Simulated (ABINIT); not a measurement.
# Quasiparticle gap of AgCl (Fm-3m) in ABINIT

Aim: the G0W0 gap of AgCl (Fm-3m) on PBE with spin-orbit coupling, step by step.

Calculated with ABINIT 10.8.3; PBE and many-body steps on it, plane waves.

Most raw output is cut from this account.

**1. The structure**

It takes space group Fm-3m (No. 225, cubic). Conventional cell: a = 5.545 Å, b = 5.545 Å, c = 5.545 Å, α = 90.00°, β = 90.00°, γ = 90.00°. Nearest to Ag lie 6 Cl at 2.77 Å. Nearest to Cl lie 6 Ag at 2.77 Å. Farther neighbours and most contacts between anions are not listed.

Coordinates:

```cif
data_structure
_symmetry_space_group_name_H-M 'P 1'
_symmetry_Int_Tables_number 1
_cell_length_a 3.9211
_cell_length_b 3.9211
_cell_length_c 3.9211
_cell_angle_alpha 60.000
_cell_angle_beta 60.000
_cell_angle_gamma 60.000
_cell_volume 42.63
loop_
_atom_site_label
_atom_site_type_symbol
_atom_site_fract_x
_atom_site_fract_y
_atom_site_fract_z
_atom_site_occupancy
Ag1 Ag 0.00000 0.00000 0.00000 1
Cl2 Cl 0.50000 0.50000 0.50000 1
```

The cell and positions are those that the Materials Project relaxed with its own functionals (PBE, PBE+U or r2SCAN), kept fixed.

**2. Ground state**

This step: ABINIT 10.8.3; DFT, PBE with spin-orbit coupling, plane waves, norm-conserving pseudopotentials.

The ground-state density comes first.

Contents of run.abi:

```
acell 3*1.0 Angstrom
rprim 
  0.000000000000 2.772662996800 2.772662996800
  2.772662996800 0.000000000000 2.772662996800
  2.772662996800 2.772662996800 0.000000000000
ntypat 2
znucl 47 17
natom 2
typat 1 2
xred 
  0.000000000000 0.000000000000 0.000000000000
  0.500000000000 0.500000000000 0.500000000000
pp_dirpath "pseudos"
pseudos "Ag.upf, Cl.upf"
ecut 37
nspinor 2
ngkpt 6 6 6
nshiftk 1
shiftk 0 0 0
kptopt 1
chksymbreak 0
nband 36
occopt 1
tolvrs 1e-10
nstep 60
prtwf 0
optforces 0
optstress 0
indata_prefix "in"
outdata_prefix "out"
tmpdata_prefix "tmp"
```

Launch:

```
OMP_NUM_THREADS=1 mpirun -n 8 abinit run.abi > log
```

Elapsed: 25 s, on 8 MPI ranks of Arm Neoverse V2, shared host; peak memory 0.67 GiB.

This step gave:

| Quantity | Value |
| --- | --- |
| total energy | -4664.9264 eV |
| gap | 0.8713 eV |
| k of the valence top | 0.5, 0, 0 |
| k of the conduction bottom | 0, 0, 0 |
| least direct gap | 3.121 eV |

The gap is indirect, with the least direct gap 2.25 eV higher.

**3. Bands along the symmetry lines**

Levels along a band path, at the cheap level, show where the edges lie and whether the meshes to come will hold them.

Contents of run.abi:

```
acell 3*1.0 Angstrom
rprim 
  0.000000000000 2.772662996800 2.772662996800
  2.772662996800 0.000000000000 2.772662996800
  2.772662996800 2.772662996800 0.000000000000
ntypat 2
znucl 47 17
natom 2
typat 1 2
xred 
  0.000000000000 0.000000000000 0.000000000000
  0.500000000000 0.500000000000 0.500000000000
pp_dirpath "pseudos"
pseudos "Ag.upf, Cl.upf"
ecut 37
nspinor 2
iscf -2
irdden 1
kptopt 0
nkpt 26
kpt 
  0.00000000 0.00000000 0.00000000
  0.12500000 0.00000000 0.12500000
  0.25000000 0.00000000 0.25000000
  0.37500000 0.00000000 0.37500000
  0.50000000 0.00000000 0.50000000
  0.53125000 0.06250000 0.53125000
  0.56250000 0.12500000 0.56250000
  0.59375000 0.18750000 0.59375000
  0.62500000 0.25000000 0.62500000
  0.37500000 0.37500000 0.75000000
  0.28125000 0.28125000 0.56250000
  0.18750000 0.18750000 0.37500000
  0.09375000 0.09375000 0.18750000
  0.00000000 0.00000000 0.00000000
  0.12500000 0.12500000 0.12500000
  0.25000000 0.25000000 0.25000000
  0.37500000 0.37500000 0.37500000
  0.50000000 0.50000000 0.50000000
  0.50000000 0.43750000 0.56250000
  0.50000000 0.37500000 0.62500000
  0.50000000 0.31250000 0.68750000
  0.50000000 0.25000000 0.75000000
  0.50000000 0.18750000 0.68750000
  0.50000000 0.12500000 0.62500000
  0.50000000 0.06250000 0.56250000
  0.50000000 0.00000000 0.50000000
istwfk *1
nband 42
nbdbuf 6
tolwfr 1e-08
nstep 40
prtwf 0
prtvol 0
indata_prefix "in"
outdata_prefix "out"
tmpdata_prefix "tmp"
```

The job ended after 26 s (8 MPI ranks; peak memory 0.62 GiB; 3.5 min of CPU time).

This step gave:

* gap: 0.8713 eV
* k of the valence top: 0.5, 0.5, 0.5
* k of the conduction bottom: 0, 0, 0
* least direct gap: 3.099 eV

The gap is 0.871 eV, as in the run before at this level.

The electronic bands at the labelled points (eV, zero at the top of the highest filled band):

| point | band 23 | band 24 | band 25 | band 26 | band 27 | band 28 | band 29 | band 30 |
| --- | --- | --- | --- | --- | --- | --- | --- | --- |
| Γ | -2.25 | -2.25 | -2.25 | -2.25 | 0.87 | 0.87 | 10.63 | 10.63 |
| halfway | -1.67 | -1.67 | -1.30 | -1.30 | 3.39 | 3.39 | 7.33 | 7.33 |
| X | -1.82 | -1.82 | -1.72 | -1.72 | 2.34 | 2.34 | 7.93 | 7.93 |
| halfway | -1.70 | -1.70 | -1.65 | -1.65 | 2.69 | 2.69 | 7.78 | 7.78 |
| U | -1.58 | -1.58 | -1.05 | -1.05 | 3.57 | 3.57 | 7.19 | 7.19 |
| jump to K | -1.58 | -1.58 | -1.05 | -1.05 | 3.57 | 3.57 | 7.19 | 7.19 |
| halfway | -1.68 | -1.68 | -0.26 | -0.26 | 3.73 | 3.73 | 7.25 | 7.25 |
| Γ | -2.25 | -2.25 | -2.25 | -2.25 | 0.87 | 0.87 | 10.63 | 10.63 |
| halfway | -0.84 | -0.84 | -0.80 | -0.80 | 2.90 | 2.90 | 7.73 | 7.73 |
| L | -0.04 | -0.04 | 0.00 | 0.00 | 4.19 | 4.19 | 6.50 | 6.50 |
| halfway | -0.99 | -0.99 | -0.50 | -0.50 | 4.92 | 4.92 | 5.63 | 5.63 |
| W | -1.77 | -1.77 | -1.17 | -1.17 | 4.15 | 4.15 | 7.75 | 7.75 |
| halfway | -1.78 | -1.78 | -1.44 | -1.44 | 3.06 | 3.06 | 7.77 | 7.77 |
| X | -1.82 | -1.82 | -1.72 | -1.72 | 2.34 | 2.34 | 7.93 | 7.93 |

**4. Empty states on the mesh, 4×4×4 mesh, 198 bands**

The sums over transitions need many empty states on a uniform mesh; this step solves for them.

Contents of run.abi:

```
acell 3*1.0 Angstrom
rprim 
  0.000000000000 2.772662996800 2.772662996800
  2.772662996800 0.000000000000 2.772662996800
  2.772662996800 2.772662996800 0.000000000000
ntypat 2
znucl 47 17
natom 2
typat 1 2
xred 
  0.000000000000 0.000000000000 0.000000000000
  0.500000000000 0.500000000000 0.500000000000
pp_dirpath "pseudos"
pseudos "Ag.upf, Cl.upf"
ecut 37
nspinor 2
ngkpt 4 4 4
nshiftk 1
shiftk 0 0 0
kptopt 1
chksymbreak 0
irdden 1
istwfk *1
nband 198
prtvol 0
optdriver 6
gwr_task "HDIAGO"
paral_kgb 0
occopt 1
indata_prefix "in"
outdata_prefix "out"
tmpdata_prefix "tmp"
```

The job ended after 2.7 min (8 MPI ranks; peak memory 17 GiB; 22 min of CPU time).

This step gave:

| Property | Result |
| --- | --- |
| gap | 0.8713 eV |
| k of the valence top | 0.5, 0, 0 |
| k of the conduction bottom | 0, 0, 0 |
| least direct gap | 3.121 eV |
| k points computed | 8 |
| lowest point of the top converged band, above the valence top | 80.6118 eV |

On this mesh the gap is 0.871 eV.

**5. Screening, 4×4×4 mesh, 190 bands, screening to 149.7 eV**

The RPA dielectric matrix is built and inverted for each q.

This step: RPA screening on PBE with spin-orbit coupling, plane waves, norm-conserving pseudopotentials.

run.abi: that of step 4 with these lines changed.

```diff
@@ -21,10 +21,11 @@
 chksymbreak 0
-irdden 1
 istwfk *1
-nband 198
-prtvol 0
-optdriver 6
-gwr_task "HDIAGO"
-paral_kgb 0
 occopt 1
+irdwfk 1
+optdriver 3
+nband 190
+ecuteps 5.5
+inclvkb 0
+awtr 1
+symchi 1
 indata_prefix "in"
```

The job ended after 74 s (8 MPI ranks; peak memory 2.7 GiB; 9.9 min of CPU time).

This step gave:

```yaml
eps_infinity_with_local_fields_on_this_mesh_along_the_program_s_q_direction: 6.055
the_same_without_local_fields: 6.649
plasma_frequency: 29.00 eV
plane_waves_in_the_screening_matrix: 169
```

Local fields lower ε∞ by 9 %. On a Γ-centred mesh this coarse the value itself is usually too large, while a short band sum pulls it down.

**6. Self-energy, 4×4×4 mesh, 190 bands, screening to 149.7 eV**

The self-energy is evaluated for the states that the input lists, and the levels follow from it, in one-shot runs by the linearised quasiparticle equation.

This step: G0W0 on PBE with spin-orbit coupling, plane waves, norm-conserving pseudopotentials.

run.abi: that of step 5 with these lines changed.

```diff
@@ -24,8 +24,17 @@
 irdwfk 1
-optdriver 3
+optdriver 4
 nband 190
+gwcalctyp 0
+ecutsigx 37
+symsigma 0
+nkptgw 2
+kptgw 
+  0.5000000000 0.0000000000 0.0000000000
+  0.0000000000 0.0000000000 0.0000000000
+bdgw 
+  23 30
+  23 32
 ecuteps 5.5
-inclvkb 0
-awtr 1
-symchi 1
+irdscr 1
+ppmodel 1
 indata_prefix "in"
```

The job ended after 94 s (8 MPI ranks; peak memory 2.4 GiB; 12 min of CPU time).

This step gave:

| Item | Value |
| --- | --- |
| G0W0 gap on the points computed | 2.003 eV |
| starting gap on the mesh | 0.8713 eV |
| k of the valence top | 0.5, 0, 0 |
| k of the conduction bottom | 0, 0, 0 |
| Z at the valence top | 0.8 |
| Z at the conduction bottom | 0.832 |
| least direct G0W0 gap on the computed points | 4.523 eV |

The gap on the mesh goes from 0.87 eV to 2.00 eV, a correction of +1.13 eV.

Limits: finite bands, cutoff and mesh; screening head approximate; d shell near the gap, gap tends to lie low; coarse k mesh. v1 is the top filled band, c1 the lowest empty one. Levels before and after the correction, in eV, zero at the valence-band top of each column:

|  | conduction bottom | valence top |
| --- | --- | --- |
| Kohn-Sham | 0.87 | 0.00 |
| G0W0 | 2.00 | 0.00 |

|  | level | energy (eV) |
| --- | --- | --- |
| Kohn-Sham | (0.5 0 0) v3 | -0.042 |
| Kohn-Sham | (0.5 0 0) v2-v1 | 0.000 |
| Kohn-Sham | (0.5 0 0) c1-c2 | 4.187 |
| Kohn-Sham | (0.5 0 0) c3 | 6.502 |
| Kohn-Sham | Γ v3 | -2.249 |
| Kohn-Sham | Γ v2-v1 | -2.249 |
| Kohn-Sham | Γ c1-c2 | 0.871 |
| Kohn-Sham | Γ c3 | 10.634 |
| G0W0 | (0.5 0 0) v3 | -0.043 |
| G0W0 | (0.5 0 0) v2-v1 | 0.000 |
| G0W0 | (0.5 0 0) c1-c2 | 5.186 |
| G0W0 | (0.5 0 0) c3 | 8.110 |
| G0W0 | Γ v3 | -2.527 |
| G0W0 | Γ v2-v1 | -2.520 |
| G0W0 | Γ c1-c2 | 2.003 |
| G0W0 | Γ c3 | 12.189 |

**7. Where the time went**

Times are wall times on 8 MPI ranks of Arm Neoverse V2, shared host, good to a factor of about two.

| step | time | share | memory (GiB) |
| --- | --- | --- | --- |
| ground state | 25 s | 6 % | 0.67 |
| bands along the symmetry lines | 26 s | 7 % | 0.62 |
| empty states on the mesh | 2.7 min | 43 % | 17 |
| screening | 74 s | 19 % | 2.7 |
| self-energy | 94 s | 24 % | 2.4 |

**8. What came out**

- PBE gap: 0.87 eV, indirect
- G0W0 gap on the mesh: 2.00 eV
- GW settings: 4×4×4 mesh, 190 bands, screening to 149.7 eV, Godby-Needs plasmon pole
- known limits: not at the basis limit; screening head approximate; d shell near the gap, gap tends to lie low; coarse k mesh

What this shows: G0W0 moves the gap on the mesh from 0.87 eV to 2.00 eV (+1.13 eV), with Z of 0.80 and 0.83 at the edges. Local fields lower the RPA ε∞ on this mesh from 6.65 to 6.06; a Γ-centred mesh this coarse tends to raise both, most where the direct gap is narrow, while a short band sum lowers them. Only 2 of the mesh's irreducible points were corrected, so a valley elsewhere could overtake. The dearest step here is «empty states on the mesh». Bands and cutoff are finite, so the gap is not at the basis limit. The miss can reach some tenths of an eV and take either sign; the mesh is an error of its own. In the G0W0 run levels were corrected at 2 k points alone, so a gap called «on the mesh» is the least over those, and an edge elsewhere would be missed. The 4×4×4 mesh is coarse for this cell, which bears on the long-range parts of exchange and screening. The long-wavelength limit of the screening leaves out the non-local commutator, which shifts ε∞. A d shell, filled or nearly so, lies near the gap. One-shot GW converges very slowly in bands there, not always from below, and on a semilocal start the gap tends to come out low; starts rich in exact exchange can overshoot instead.

[Paths, hosts, dates, memory and timing lines, banners, echoed tables and standing remarks are left out of the program output.]

[Logs are printed without paths, hosts, clocks, repeated set-up lines and the standing remarks that a program may print on its own settings, such as how far it seeks lower states.]

[Runs of the session that timed out or met a known fault of the program may be left out.]

[Hosts, paths, dates, database ids (printed as entryN), source tags and the programs' standing remarks are cut or masked in the printed files.]

[G0W0 gaps are taken among the corrected bands and points alone; a level outside them can change the order at an edge.]

[Where the unnamed code stands beside ABINIT at settings called matched, ABINIT's density can come from a denser mesh and the files from another edition; pairs whose starting gaps differed by over 0.03 eV were left out, so agreement reads better than it is.]
